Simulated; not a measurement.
# Charge state 0 of Si_i (6-fold void) in SiO2 (P3_121), part 2 of 2

How does the lattice of SiO2 (P3_121) respond to Si_i (6-fold void) at charge 0, and which states lie at the filling edge? The model is a cell of 72 host atoms with 1 Si put in.

Plane-wave PAW DFT, r2SCAN; relaxation and single points of a defect supercell.

So far. Step 2 (Relaxation, r2SCAN): Among the atoms that came to bonding distance: O18–Si73 1.92 Å (from 2.44).

### 3. Single point

Level of this step: plane-wave PAW DFT, r2SCAN; single point of a neutral defect supercell on the structure relaxed with r2SCAN; PAW set soft_1.

The relaxed structure is kept and the sampling changed to a 2×2×2 shifted mesh. This run also reports how far each state near the gap is spread.

The sampling is now a 2×2×2 shifted mesh.

File q0.point/input.yaml:

```yaml
crystal:
  checkpoint: "../q0.relax.run"
  host: checkpoint
basis:
  ecutwfc: 500
  xc_grid: 2
hamiltonian:
  xc: r2scan
  pseudopotentials: { kind: paw, paw: { folder: soft_1 } }
kpoints:
  mp_grid: { grid: [2, 2, 2], shift: [0.5, 0.5, 0.5] }
scf:
  occupations: { method: fermi_dirac, width: 0.01 }
  max_iter: 80
output:
  forces: true
  eigenvalues: true
  charged_corrections:
    epsilon: [2.49, 2.49, 2.52]
    static_epsilon: [4.64, 4.64, 4.86]
    defect_position: [0.496901, 0.162989, 0.099574]
  eigenstates: { localisation: true }
  populations: true
  band_densities: [{ bands: [v1, v1] }, { bands: [c1, c1] }]
  write_density: true
  write_potential: true
  volumetric_format: npy
checkpoint:
  read: "../q0.relax.run"
  write: "../q0.point.run"
  compress: false
  write_wavefunctions: false
  write_every: 100000
```

Command:

```
dft run input.yaml --threads 8 --pin off --max-ram 22609MiB --backend cpu --events-out ev --progress --plain --runs-dir out
```

Numbers of over 12 decimals in the logs are rounded to 6 here.

Output:

```text
[...]
crystal.checkpoint: the structure is that of <dir>, a `relax` run, at its step 14: its result, under r2scan at a charge of 0 e; 73 atoms read, 0 with a starting moment; crystal.structure_sha256 for this input is
[...]
Crystal: 73 atoms, lattice volume = 908.797 Å³
Basis set: ecut = 500 eV, 23025 PW (Γ), exchange–correlation on 144×144×160 points (8 copies of the dense FFT grid, shifted against one another)
Bands: 267, of which v1, the nominal top of the filled ones, is band 194 counted from 1 (193 counted from 0)
Symmetry: 1 space group operations
[...]
k-points: 4 of 8 (time reversal used)
[...]
SCF iter   5: F=-43354.928248 eV  HF=-43354.928248 eV  |F-HF|=9.39e-9  |Δ(HF+E_count)|=   4.76e-8  Δρ=1.72e-6  dr2=2.02e-8  dr2_τ=2.39e-9  ethr=2.58e-11  ⟨swp⟩=13.8  Hψ=8150  notcnv=0
SCF 1 converged in 5 iterations: F = -43354.928248 eV  dr2 = 2.02e-8
[...]
SCF converged after 5 iterations
Free energy (F): -43354.928248 eV
[...]
Internal energy: -43354.928248 eV  (E = F + TS)
E sigma→0 (E₀):  -43354.928248 eV
Fermi energy:    7.077138 eV
[...]
--- Forces (eV/Å), atoms counted from 1 ---
  atom   1  Si    -0.00162261    -0.00183640     0.00173708
  atom   2  Si    -0.00217382    -0.00280630     0.00166487
  atom   3  Si    -0.00982273     0.00073173     0.00437049
  [... 4 atoms left out ...]
  atom   8  O      0.01031605     0.00473477     0.01516703
  [... 9 atoms left out ...]
  atom  18  O      0.01117072     0.00076387     0.00885394
  [... 4 atoms left out ...]
  atom  23  O      0.00822240    -0.00899538    -0.00914241
  [... 13 atoms left out ...]
  atom  37  Si    -0.00050043    -0.00494198    -0.00578515
  atom  38  Si    -0.00163417    -0.00798188    -0.00133258
  [... 3 atoms left out ...]
  atom  42  O     -0.00205841    -0.00161671    -0.02216183
  atom  43  O      0.00205934    -0.00006731    -0.00175667
  [... 5 atoms left out ...]
  atom  49  O      0.00649104    -0.00446162     0.00615913
  [... 23 atoms left out ...]
  atom  73  Si    -0.01229885     0.00944243     0.00374534
  max |Σ_I F_I| component: 1.88e-3 eV/Å
--- Band table (eV) ---
[...]
[... further k-points left out ...]
--- Löwdin populations: 73 sites ---
  site symbol       q [e]
     0     Si      2.2236
     1     Si      2.1959
     2     Si      2.4411
  [... 4 atoms left out ...]
     7      O      6.7780
  [... 9 atoms left out ...]
    17      O      6.7199
  [... 4 atoms left out ...]
    22      O      6.8001
  [... 13 atoms left out ...]
    36     Si      2.4422
    37     Si      2.2270
  [... 3 atoms left out ...]
    41      O      6.7197
    42      O      6.8002
  [... 5 atoms left out ...]
    48      O      6.7780
  [... 23 atoms left out ...]
    72     Si      3.5368
  spilling = 0.013715 (of n_electrons = 388.000000)
--- Band densities, each state counted as filled ---
  window                                       electrons  max residual (eV)  cut levels
  bands: [v1, v1]                               2.000000             1.4e-9           0
  bands: [c1, c1]                               2.000000             2.1e-4           0
```

Elapsed: 69 s, on 8 threads of Arm Neoverse V2, shared host; peak memory 5.5 GiB.

Under r2SCAN at a 2×2×2 shifted mesh the largest force component on this structure is 0.02 eV/Å.

From eigenstates.tsv, first k-point; energies on the run's zero. The participation number counts the atoms that a state is spread over, of 73; bands count from 0.

| spin | band | energy (eV) | occupation | participation | largest share on | share |
| --- | --- | --- | --- | --- | --- | --- |
| both | 188 | 2.271 | 2.00 | 14.6 | O54 | 0.20 |
| both | 189 | 2.299 | 2.00 | 15.5 | O24 | 0.19 |
| both | 190 | 2.509 | 2.00 | 8.9 | O54 | 0.25 |
| both | 191 | 2.555 | 2.00 | 8.2 | O24 | 0.25 |
| both | 192 | 3.520 | 2.00 | 6.7 | Si73 | 0.32 |
| both | 193 | 5.472 | 2.00 | 5.9 | Si73 | 0.36 |
| both | 194 | 8.689 | 0.00 | 5.6 | Si73 | 0.39 |
| both | 195 | 9.326 | 0.00 | 10.1 | Si73 | 0.28 |
| both | 196 | 9.945 | 0.00 | 46.6 | Si73 | 0.09 |
| both | 197 | 10.462 | 0.00 | 62.4 | Si73 | 0.03 |
| both | 198 | 10.530 | 0.00 | 59.4 | O45 | 0.04 |

Under r2SCAN at the first k-point of a 2×2×2 shifted mesh, the highest filled state is spread over 6 of 73 atoms, and the lowest empty one, 3.22 eV above it, is spread over 6 of 73 atoms.

Löwdin populations of the atoms near the centre, and their excess over far atoms of the same element, which can also hold differences between inequivalent host sites (the log counts sites from 0):

| atom | distance from the centre (Å) | electrons | excess |
| --- | --- | --- | --- |
| Si73 | 0.39 | 3.537 | 1.336 |
| O42 | 2.02 | 6.720 | -0.071 |
| O18 | 2.25 | 6.720 | -0.071 |
| Si3 | 2.26 | 2.441 | 0.240 |
| Si37 | 2.43 | 2.442 | 0.241 |
| O43 | 2.49 | 6.800 | 0.009 |
| O23 | 2.49 | 6.800 | 0.009 |
| O8 | 2.60 | 6.778 | -0.013 |

Smooth density of the highest filled band in the ab plane at fractional z = 0.100, through the centre, with atoms of O and Si within 0.45 Å of it.

Ten steps, logarithmic in the rise over the least value, from '0' (0.00 Å⁻³) to '9' (0.27 Å⁻³), each cell a mean:
```
0000000232000000000000000000
0000002564100000000000100000
0000001342000000000000000000
0000012100000000000000000000
0000122100000000000000000000
0000111000000000000000000000
0000000000000000000000000000
0000001000000000000000000000
0000121000000000000000000000
0000111000000000000000001121
1000000000000000000000013332
0000000000000000000000025642
0000000000000000000013458631
0000000000000000011025755310
0000000000000000233115620000
0000000000001002455421200000
0000000000123214777641000000
0000000001356536888641000000
0001101203688646887522000000
0013336426899746764475221100
0236788448999634433886532100
1358887368997501115755431000
1355342478775200013223310000
1221010245431000000011100000
```
Columns run along a (9.8 Å), rows up along b (9.8 Å). Atoms in or near the plane, at fractional coordinates: O at (0.30, 0.42), O at (0.17, 0.11), O at (0.27, 0.90), O at (0.20, 0.61), O at (0.83, 0.44), O at (0.73, 0.13), O at (0.80, 0.91), O at (0.70, 0.62), Si at (0.50, 0.20).

Smooth density of the lowest empty band in the ab plane at fractional z = 0.100, through the centre, with atoms of O and Si within 0.45 Å of it.

Ten steps, logarithmic in the rise over the least value, from '_' (0.00 Å⁻³) to '@' (0.21 Å⁻³), each cell a mean:
```
__..__________..::....--====--::..______________________
______________::==--__::::::::..____________....________
__________....::==::____....______________....__________
________..::..__..______________________________________
______......____________________________________________
______......______________________________......________
________________________________________......__________
________________________________________..______________
..________....________________________::::..______......
..______..::::______________________--++==..______......
..________..________________________----..________::::::
..____________________________..______....__....::----::
____________..____..______..::::::--====::::++==++==--..
__________..____--==..__::----====++++==::++##++----..__
______________::==--..::==++++********++..==++..__..____
______________......--++**##%%%%%%##**==::__..__________
________________::==++##%%@@@@@@%%##**==::______________
______________..--++##%%@@@@@@%%##++--::..______________
____________....--**%%@@@@%%**++==::____..__......______
__......__++**----**%%%%##++######++..::----==--....____
....::--==%%%%--==****++++%%@@@@##++..****++==::....____
..::==****##**::====::++%%@@@@%%**----**++::::::..______
..::====::::....--..--**%%%%##**==..::--..__....________
..::::..______....__--++****++==::______________________
```
Columns run along a (9.8 Å), rows up along b (9.8 Å). Atoms in or near the plane, at fractional coordinates: O at (0.30, 0.42), O at (0.17, 0.11), O at (0.27, 0.90), O at (0.20, 0.61), O at (0.83, 0.44), O at (0.73, 0.13), O at (0.80, 0.91), O at (0.70, 0.62), Si at (0.50, 0.20).

Valence density in the ab plane at fractional z = 0.100, through the centre, with atoms of O and Si within 0.45 Å of it. It is the smooth field of the valence electrons, not physical close to the nuclei.

Ten steps, logarithmic in the rise over the least value, from '_' (0.0 e/Å³) to '@' (6.9 e/Å³), each cell a mean:
```
__..::::::--==++**++--::__________..::::--++####**==..__
____....::==**%%%%**--..________....::--++##%%%%**--..__
__......--++##%%##++::..______......::--**##%%##==::____
__......--++****++--..________......::--++****==::..____
______..::--====--::..____________....::--==--::..______
________..::----::::..______________..::------::..______
________::--======::..______________..--==++==::..______
______..==**####++::..____________::==**%%##++--..______
____..==##@@@@%%++::..__________..==##@@@@%%++::..______
____::++%%@@@@**==::..__________::++%%@@@@**==::::....__
__..--++##%%**==--::::....____..--++####**==----==--::..
__..::==++++==--======--..____..::==========++****++--..
____..::----==++####**==..______..::::----++##%%%%**--..
____....::--++##%%%%**--..______....::--==**%%@@%%++::__
____....::--**##%%##==::______..::::::--==**####++::..__
__......::--++**++==::..__....::::::::::--==++==::..____
______....::--==--::......::::----------------::..______
________..::----::....::::------====------------....____
______..::======--::::------::--====----++****==::..____
____..--**####++--::--====------------**%%%%##++::..____
__..--**@@@@%%++----==++====----::--++%%@@@@##==::______
__::++%%@@@@##++--========--::::::--**%%@@%%++--..______
..::++##%%##++----==----::::......--++****++----::....__
..::--======----====--::..______..::--====--======--..__
```
Columns run along a (9.8 Å), rows up along b (9.8 Å). Atoms in or near the plane, at fractional coordinates: O at (0.30, 0.42), O at (0.17, 0.11), O at (0.27, 0.90), O at (0.20, 0.61), O at (0.83, 0.44), O at (0.73, 0.13), O at (0.80, 0.91), O at (0.70, 0.62), Si at (0.50, 0.20).

### 4. What came out

* charge: 0
* total moment: none, the run has no spin polarisation
* energy gained in the first finished relaxation of this state as set up: 7.00 eV, from the start as set up
* largest displacement from the places given at the start: 0.43 Å
* neighbours of Si73: O 1.92, O 1.92, Si 2.40, Si 2.40, O 2.70, O 2.70 Å
* highest filled state at the first k-point: spread over 6 of 73 atoms
* lowest empty state at the first k-point: 3.22 eV above it, spread over 6 of 73 atoms

**Reading.** At charge 0 the cell relaxes by 7.00 eV from its start (a figure that depends in part on that start) in its first finished relaxation; after the last one (r2SCAN) atoms stand up to 0.43 Å from the places given at the start; at the first k-point the highest filled state is spread over 6 of 73 atoms and the lowest empty one lies 3.22 eV above it. The energy fell by 7.001 eV from the randomly displaced start; against the sites as typed, O8 ends farthest off, by 0.43 Å, once the mean shift is taken out. What this leaves open: r2SCAN makes the gap too small and tends to spread out bound carriers.

[Logs are printed without paths, hosts, clocks, repeated set-up lines and the standing remarks that a program may print on its own settings, such as how far it seeks lower states.]

[Hosts, paths, dates, database ids (printed as entryN), source tags and the programs' standing remarks are cut or masked in the printed files.]

[A defect's name tells the site on which it was built; relaxed atoms can leave that site.]

[For some hosts the program warned that the k-mesh of the response run may be too coarse for force constants and the static dielectric constant; such warnings are not shown here.]
